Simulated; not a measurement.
# LiCl: what the settings do to the optical spectrum

How far do the settings move the optical read-outs of LiCl? The cell comes from an older database entry, whose edges can differ from later determinations, mostly by under a per cent.

Calculated with an electronic-structure code; DFT, PBE, plane-wave PAW, default files, scalar-relativistic, independent-particle optical response without local fields.

The database entry behind the starting cell differs from later determinations by our own check (0.1 to 0.3 % short, probably kX units), so it need not match the best structure at ambient conditions.

In doubt: masses and optical values from hybrid runs of this build are listed as unsure, which bears on optical spectra.

### Step 1. The structure

Symmetry: Fm-3m, No. 225, cubic system. The conventional cell has a = 5.130 Å, b = 5.130 Å, c = 5.130 Å, α = 90.00°, β = 90.00°, γ = 90.00°. Nearest to Cl lie 6 Li at 2.56 Å. Li has 6 Cl at 2.56 Å nearest. Farther neighbours and most contacts between anions are not listed.

### Step 2. Spectrum

With the density converged, the vertical transitions are summed over the zone.

Contents of input.yaml:

```yaml
crystal:
  lattice:
    - [0.0, 2.56477, 2.56477]
    - [2.56477, 0.0, 2.56477]
    - [2.56477, 2.56477, 0.0]
  atoms:
    - { symbol: Cl, position: [0.5, 0.5, 0.5] }
    - { symbol: Li, position: [0.0, 0.0, 0.0] }
kpoints:
  mp_grid: { grid: [8, 8, 8] }
scf:
  occupations: { method: fixed }
hamiltonian:
  xc: pbe
  pseudopotentials: { kind: paw }
output:
  optics:
    e_range: [0, 20]
    de: 0.05
    sigma: 0.1
    nscf_kmesh: { grid: [10, 10, 10] }
    bands: { spectra_wanted_up_to: 20 }
```

On the command line:

```sh
$ dft run input.yaml --threads 4 --pin off --max-ram 8192MiB --backend cpu --events-out ev --progress --plain --runs-dir out
```

Numbers of over 12 decimals in the logs are rounded to 6 here.

What it wrote:

```text
[...]
Crystal: 2 atoms, lattice volume = 33.742 Å³
Basis set: ecut = 420 eV, 645 PW (Γ)
Bands: 9, of which v1, the nominal top of the filled ones, is band 5 counted from 1 (4 counted from 0)
[...]
Space group: Fm-3m (ITA 225), of the structure as read, at distance tolerance 3.2e-5 Å
k-points: 29 of 512
[...]
preconditioner: auto → none  [insulator: Δε(μ)=6.333 eV  Ē_g=14.122 eV  n_scr=8 (ndim 8)  ℏωp=18.1 eV  f_vac=0.000  ε∞_Penn≈2.6]
[...]
SCF 1 converged in 8 iterations: F = -1287.833437 eV  dr2 = 4.13e-13
[...]
SCF converged after 8 iterations
Free energy (F): -1287.833437 eV
[...]
Fermi energy:    1.704825 eV
[...]
(head of the table of spectra)
# eps_inf(xx yy zz) = 3.246377 3.246377 3.246377
# eps_inf_bands = all
# eps_inf_summed_bands(xx yy zz) = 3.233737 3.233737 3.233737
# eps_inf_completed(xx yy zz) = 3.246377 3.246377 3.246377
# k_sum = mesh_cells
# eps2_relative_error = 0.0007
# eps_inf_relative_error = 0.0038
# f_sum_n_eff(xx yy zz) = 7.285809 7.285809 7.285809 of n_electrons = 10.000000
# f_sum_n_eff_momentum_only(xx yy zz) = 9.221966 9.221966 9.221966
# n_bands = 21
# n_bands_set_by = photon_energy
# valid_up_to_ev = 28.797673
# evaluated_top_ev = 77.550000
# all_electron_strengths = true
# band_completion = completed
# lanczos_steps = 6
# wanted_up_to_ev = 20.000000
# change_inside_cells = 0.0001 (estimated)
```

It took 2.5 s on 4 threads of Intel Xeon Platinum 8488C (Sapphire Rapids), shared host; peak memory 0.6 GiB; 8.5 s of CPU time.

Read-outs, printed or worked out from the files:

```
electronic dielectric constant ε∞, mean over x, y and z (by symmetry where fewer were run) : 3.246
absorption onset, first axis (α over 10⁴ cm⁻¹, or the direct gap if that lies higher)      : 6.328 eV
main peak of Im epsilon, first axis                                                        : 9.874 eV
least direct gap on the mesh                                                               : 6.328 eV
bands summed                                                                               : 21
spectra valid up to                                                                        : 28.80 eV
program's estimate of the k-sum error in Im epsilon                                        : 0.07 %
electrons in the f-sum                                                                     : 7.286
```

The Im ε, any direction has structure finer than the step of the table below, so its rows give means over 1 eV, whole bins alone (the curve runs from 0 to 20 eV). Peaks (eV: height): 9.1: 7.93, 9.8: 8.38.

Im ε, any direction against photon energy; means over each step:

photon energy (eV), Im ε, any direction and a bar:
```
        5       0.00 
        6       0.04 
        7       1.94 ########
        8       4.25 ###################
        9       5.74 #########################
       10       6.86 ##############################
       11       5.59 ########################
       12       4.06 ##################
       13       1.99 #########
       14       0.95 ####
       15       0.71 ###
       16       0.72 ###
       17       0.78 ###
       18       0.65 ###
       19       0.67 ###
```

### Step 3. Base functional on a coarse mesh, 8×8×8

A hybrid is affordable only on a coarse mesh and without interpolation, so the base functional is run as a yardstick in that way too.

input.yaml, the sections that differ from step 2:

```yaml
kpoints:
  mp_grid: { grid: [6, 6, 6] }
scf:
  occupations: { method: fixed }
  n_extra_bands: 12
output:
  optics:
    e_range: [0, 12]
    de: 0.05
    sigma: 0.2
    nscf_kmesh: { grid: [8, 8, 8] }
    kdotp_interpolation: "off"
    bands: scf
# crystal, hamiltonian: as in step 2
```

What it wrote:

```text
[...]
Crystal: 2 atoms, lattice volume = 33.742 Å³
Basis set: ecut = 420 eV, 645 PW (Γ)
Bands: 17, of which v1, the nominal top of the filled ones, is band 5 counted from 1 (4 counted from 0)
[...]
k-points: 16 of 216
[...]
SCF 1 converged in 7 iterations: F = -1287.833298 eV  dr2 = 2.81e-12
[...]
SCF converged after 7 iterations
Free energy (F): -1287.833298 eV
[...]
Fermi energy:    1.705034 eV
[...]
(head of the table of spectra)
# eps_inf(xx yy zz) = 3.229981 3.229981 3.229981
# eps_inf_bands = summed_by_request
# eps_inf_summed_bands(xx yy zz) = 3.229981 3.229981 3.229981
# k_sum = mesh_points (output.optics.kdotp_interpolation: off)
# eps_inf_relative_error = 0.0088
# f_sum_n_eff(xx yy zz) = 7.040455 7.040455 7.040455 of n_electrons = 10.000000
# f_sum_n_eff_momentum_only(xx yy zz) = 8.951768 8.951768 8.951768
# n_bands = 17
# valid_up_to_ev = 22.405360
# evaluated_top_ev = 74.300000
# all_electron_strengths = true
```

Elapsed: 0.76 s, on 4 threads; peak memory 0.29 GiB; 2 s of CPU time.

Read-outs, printed or worked out from the files:

```
electronic dielectric constant ε∞, mean over x, y and z (by symmetry where fewer were run) : 3.230
bands summed                                                                               : 17
spectra valid up to                                                                        : 22.41 eV
electrons in the f-sum                                                                     : 7.040
```

The sum runs over mesh points 0.27 Å⁻¹ apart with no interpolation, so peaks are partly noise of the mesh and static values carry its error.

The runs together. The Im ε by photon energy; read off at these points:

| photon energy (eV) | base run | base functional on a coarse mesh, 8×8×8 |
| --- | --- | --- |
| 5.50 | 0 | 0 |
| 6.00 | 0 | 0.0124 |
| 6.50 | 0.342 | 0.146 |
| 7.00 | 1.24 | 1.84 |
| 7.50 | 4.48 | 2.85 |
| 8.00 | 4.13 | 5.28 |
| 8.50 | 4.55 | 3.42 |
| 8.85 | 6.04 | 8.52 |
| 9.00 | 7.91 | 6.21 |
| 9.50 | 3.69 | 6.12 |
| 9.85 | 8.38 | 8.14 |
| 10.00 | 7.98 | 9.16 |
| 10.50 | 6.74 | 7.72 |
| 11.00 | 4.97 | 5.05 |
| 11.50 | 5.11 | 5.71 |
| 12.00 | 4.28 | 3.93 |
| 12.50 | 2.58 | - |
| 13.00 | 2.34 | - |
| 13.50 | 1.18 | - |
| 14.00 | 0.943 | - |
| 14.50 | 0.753 | - |
| 15.00 | 0.699 | - |
| 15.50 | 0.732 | - |
| 16.00 | 0.699 | - |
| 16.50 | 0.737 | - |
| 17.00 | 0.779 | - |
| 17.50 | 0.744 | - |
| 18.00 | 0.646 | - |
| 18.50 | 0.555 | - |
| 19.00 | 0.625 | - |
| 19.50 | 0.800 | - |
| 20.00 | 0.574 | - |

ε∞ goes from 3.25 to 3.23 and the least direct gap stays at 6.33 eV, in 30 % of the base run's time. The lines are 0.2 eV wide here and 0.1 eV there, which moves peaks by itself. This run lacks the estimate for the higher bands; the summed bands alone gave 3.23 in the other.

### Step 4. Hybrid HSE06

With a share of exact exchange the empty bands move up; the electron-hole attraction is still left out at this level.

This step: DFT, HSE06, plane-wave PAW, default files, scalar-relativistic, independent-particle optical response without local fields.

input.yaml, as its differences from that of step 3:

```diff
@@ -14,3 +14,3 @@
 hamiltonian:
-  xc: pbe
+  xc: hse06
   pseudopotentials: { kind: paw }
@@ -22,3 +22,2 @@
     nscf_kmesh: { grid: [8, 8, 8] }
-    kdotp_interpolation: "off"
     bands: scf
```

What it wrote:

```text
[...]
Crystal: 2 atoms, lattice volume = 33.742 Å³
Basis set: ecut = 420 eV, 645 PW (Γ)
Bands: 17, of which v1, the nominal top of the filled ones, is band 5 counted from 1 (4 counted from 0)
[...]
k-points: 16 of 216
[...]
SCF 3 converged in 6 iterations: F = -1288.689436 eV  dr2 = 6.39e-13
[...]
Free energy (F): -1288.689436 eV
[...]
Fermi energy:    0.745950 eV
[...]
(head of the table of spectra)
# eps_inf(xx yy zz) = 2.852119 2.852119 2.852119
# eps_inf_bands = summed_by_request
# eps_inf_summed_bands(xx yy zz) = 2.852119 2.852119 2.852119
# k_sum = mesh_points (a hybrid's exchange is known at the k-points alone)
# f_sum_n_eff(xx yy zz) = 7.893561 7.893561 7.893561 of n_electrons = 10.000000
# f_sum_n_eff_momentum_only(xx yy zz) = 7.841434 7.841434 7.841434
# n_bands = 17
# valid_up_to_ev = 16.139189
# evaluated_top_ev = 79.450000
# all_electron_strengths = true
```

Run time: 2.1 min. Hardware: 4 threads; peak memory 0.91 GiB.

Numbers from this step:

- electronic dielectric constant ε∞, mean over x, y and z (by symmetry where fewer were run): 2.852
- least direct gap on the mesh: 7.725 eV
- spectra valid up to: 16.14 eV
- electrons in the f-sum: 7.894

The sum runs over mesh points 0.27 Å⁻¹ apart with no interpolation, so peaks are partly noise of the mesh and static values carry its error.

The Im ε has structure finer than the step of the table below, so its rows give means over 0.5 eV, whole bins alone (the curve runs from 0 to 12 eV). Peaks (eV: height): yardstick 7.75: 5.48, 8.85: 8.52, 9.95: 9.30, 10.55: 7.79, 11.60: 5.98; hybrid HSE06 9.50: 4.80, 10.35: 7.78, 11.50: 9.19.

The runs together. Table of Im ε by photon energy; means over each step:

| photon energy (eV) | yardstick | hybrid HSE06 |
| --- | --- | --- |
| 5.5 | 0 | 0 |
| 6.0 | 0.0378 | 0 |
| 6.5 | 0.292 | 0 |
| 7.0 | 1.90 | 4.8e-5 |
| 7.5 | 3.53 | 0.0629 |
| 8.0 | 4.97 | 0.391 |
| 8.5 | 4.11 | 1.87 |
| 9.0 | 6.21 | 3.36 |
| 9.5 | 5.60 | 4.22 |
| 10.0 | 7.75 | 3.74 |
| 10.5 | 6.97 | 5.66 |
| 11.0 | 4.91 | 4.97 |
| 11.5 | 5.04 | 7.36 |

Against “base functional on a coarse mesh, 8×8×8”: ε∞ goes from 3.23 to 2.85 and the least direct gap goes from 6.33 to 7.73 eV, at 165 times that run's time.

### Step 5. Functional LDA

Another local or semilocal functional on the same cell shows how much of the result is the choice of functional.

This step: DFT, LDA, plane-wave PAW, default files, scalar-relativistic, independent-particle optical response without local fields.

Contents of input.yaml:

```yaml
crystal:
  lattice:
    - [0.0, 2.56477, 2.56477]
    - [2.56477, 0.0, 2.56477]
    - [2.56477, 2.56477, 0.0]
  atoms:
    - { symbol: Cl, position: [0.5, 0.5, 0.5] }
    - { symbol: Li, position: [0.0, 0.0, 0.0] }
kpoints:
  mp_grid: { grid: [8, 8, 8] }
scf:
  occupations: { method: fixed }
hamiltonian:
  xc: lda
  pseudopotentials: { kind: paw }
output:
  optics:
    e_range: [0, 20]
    de: 0.05
    sigma: 0.1
    nscf_kmesh: { grid: [10, 10, 10] }
    bands: { spectra_wanted_up_to: 20 }
```

What it wrote:

```text
[...]
Crystal: 2 atoms, lattice volume = 33.742 Å³
Basis set: ecut = 420 eV, 645 PW (Γ)
Bands: 9, of which v1, the nominal top of the filled ones, is band 5 counted from 1 (4 counted from 0)
[...]
k-points: 29 of 512
[...]
SCF 1 converged in 7 iterations: F = -1249.441593 eV  dr2 = 8.51e-15
[...]
SCF converged after 7 iterations
Free energy (F): -1249.441593 eV
[...]
Fermi energy:    1.491818 eV
[...]
(head of the table of spectra)
# eps_inf(xx yy zz) = 3.388599 3.388599 3.388599
# eps_inf_bands = all
# eps_inf_summed_bands(xx yy zz) = 3.376584 3.376584 3.376584
# eps_inf_completed(xx yy zz) = 3.388599 3.388599 3.388599
# k_sum = mesh_cells
# eps2_relative_error = 0.0007
# eps_inf_relative_error = 0.0039
# f_sum_n_eff(xx yy zz) = 7.322430 7.322430 7.322430 of n_electrons = 10.000000
# f_sum_n_eff_momentum_only(xx yy zz) = 9.313956 9.313956 9.313956
# n_bands = 22
# n_bands_set_by = photon_energy
# valid_up_to_ev = 28.920425
# evaluated_top_ev = 79.250000
# all_electron_strengths = true
# band_completion = completed
# lanczos_steps = 5
# wanted_up_to_ev = 20.000000
# change_inside_cells = 0.0001 (estimated)
```

The job ended after 2.7 s (4 threads; peak memory 0.62 GiB; 9 s of CPU time).

Numbers from this step:

```
electronic dielectric constant ε∞, mean over x, y and z (by symmetry where fewer were run) : 3.389
absorption onset, first axis (α over 10⁴ cm⁻¹, or the direct gap if that lies higher)      : 5.986 eV
main peak of Im epsilon, first axis                                                        : 9.615 eV
least direct gap on the mesh                                                               : 5.986 eV
bands summed                                                                               : 22
spectra valid up to                                                                        : 28.92 eV
electrons in the f-sum                                                                     : 7.322
```

The Im ε has structure finer than the step of the table below, so its rows give means over 0.5 eV, whole bins alone (the curve runs from 0 to 20 eV). Peaks (eV: height): base run 9.05: 7.93, 9.85: 8.38; functional LDA 8.80: 7.86, 9.60: 8.59.

The runs together. The Im ε by photon energy; means over each step:

| photon energy (eV) | base run | functional LDA |
| --- | --- | --- |
| 5.5 | 0 | 0 |
| 6.0 | 0.00144 | 0.167 |
| 6.5 | 0.317 | 0.917 |
| 7.0 | 1.55 | 4.01 |
| 7.5 | 4.28 | 4.43 |
| 8.0 | 4.16 | 4.42 |
| 8.5 | 4.62 | 5.61 |
| 9.0 | 6.80 | 5.88 |
| 9.5 | 4.58 | 6.81 |
| 10.0 | 7.85 | 7.37 |
| 10.5 | 7.01 | 6.51 |
| 11.0 | 5.30 | 4.62 |
| 11.5 | 4.90 | 4.90 |
| 12.0 | 4.18 | 3.33 |
| 12.5 | 2.59 | 2.38 |
| 13.0 | 2.13 | 1.64 |
| 13.5 | 1.21 | 1.06 |
| 14.0 | 0.950 | 0.819 |
| 14.5 | 0.759 | 0.706 |
| 15.0 | 0.702 | 0.706 |
| 15.5 | 0.738 | 0.729 |
| 16.0 | 0.715 | 0.671 |
| 16.5 | 0.747 | 0.754 |
| 17.0 | 0.787 | 0.746 |
| 17.5 | 0.741 | 0.696 |
| 18.0 | 0.649 | 0.623 |
| 18.5 | 0.554 | 0.536 |
| 19.0 | 0.628 | 0.660 |
| 19.5 | 0.780 | 0.738 |

ε∞ goes from 3.25 to 3.39, the least direct gap goes from 6.33 to 5.99 eV, the onset goes from 6.33 to 5.99 eV and the main peak goes from 9.87 to 9.62 eV, at about the same cost.

(Part 1 of 2 ends here.)

[Logs are printed without paths, hosts, clocks, repeated set-up lines and the standing remarks that a program may print on its own settings, such as how far it seeks lower states.]

[Hosts, paths, dates, database ids (printed as entryN), source tags and the programs' standing remarks are cut or masked in the printed files.]
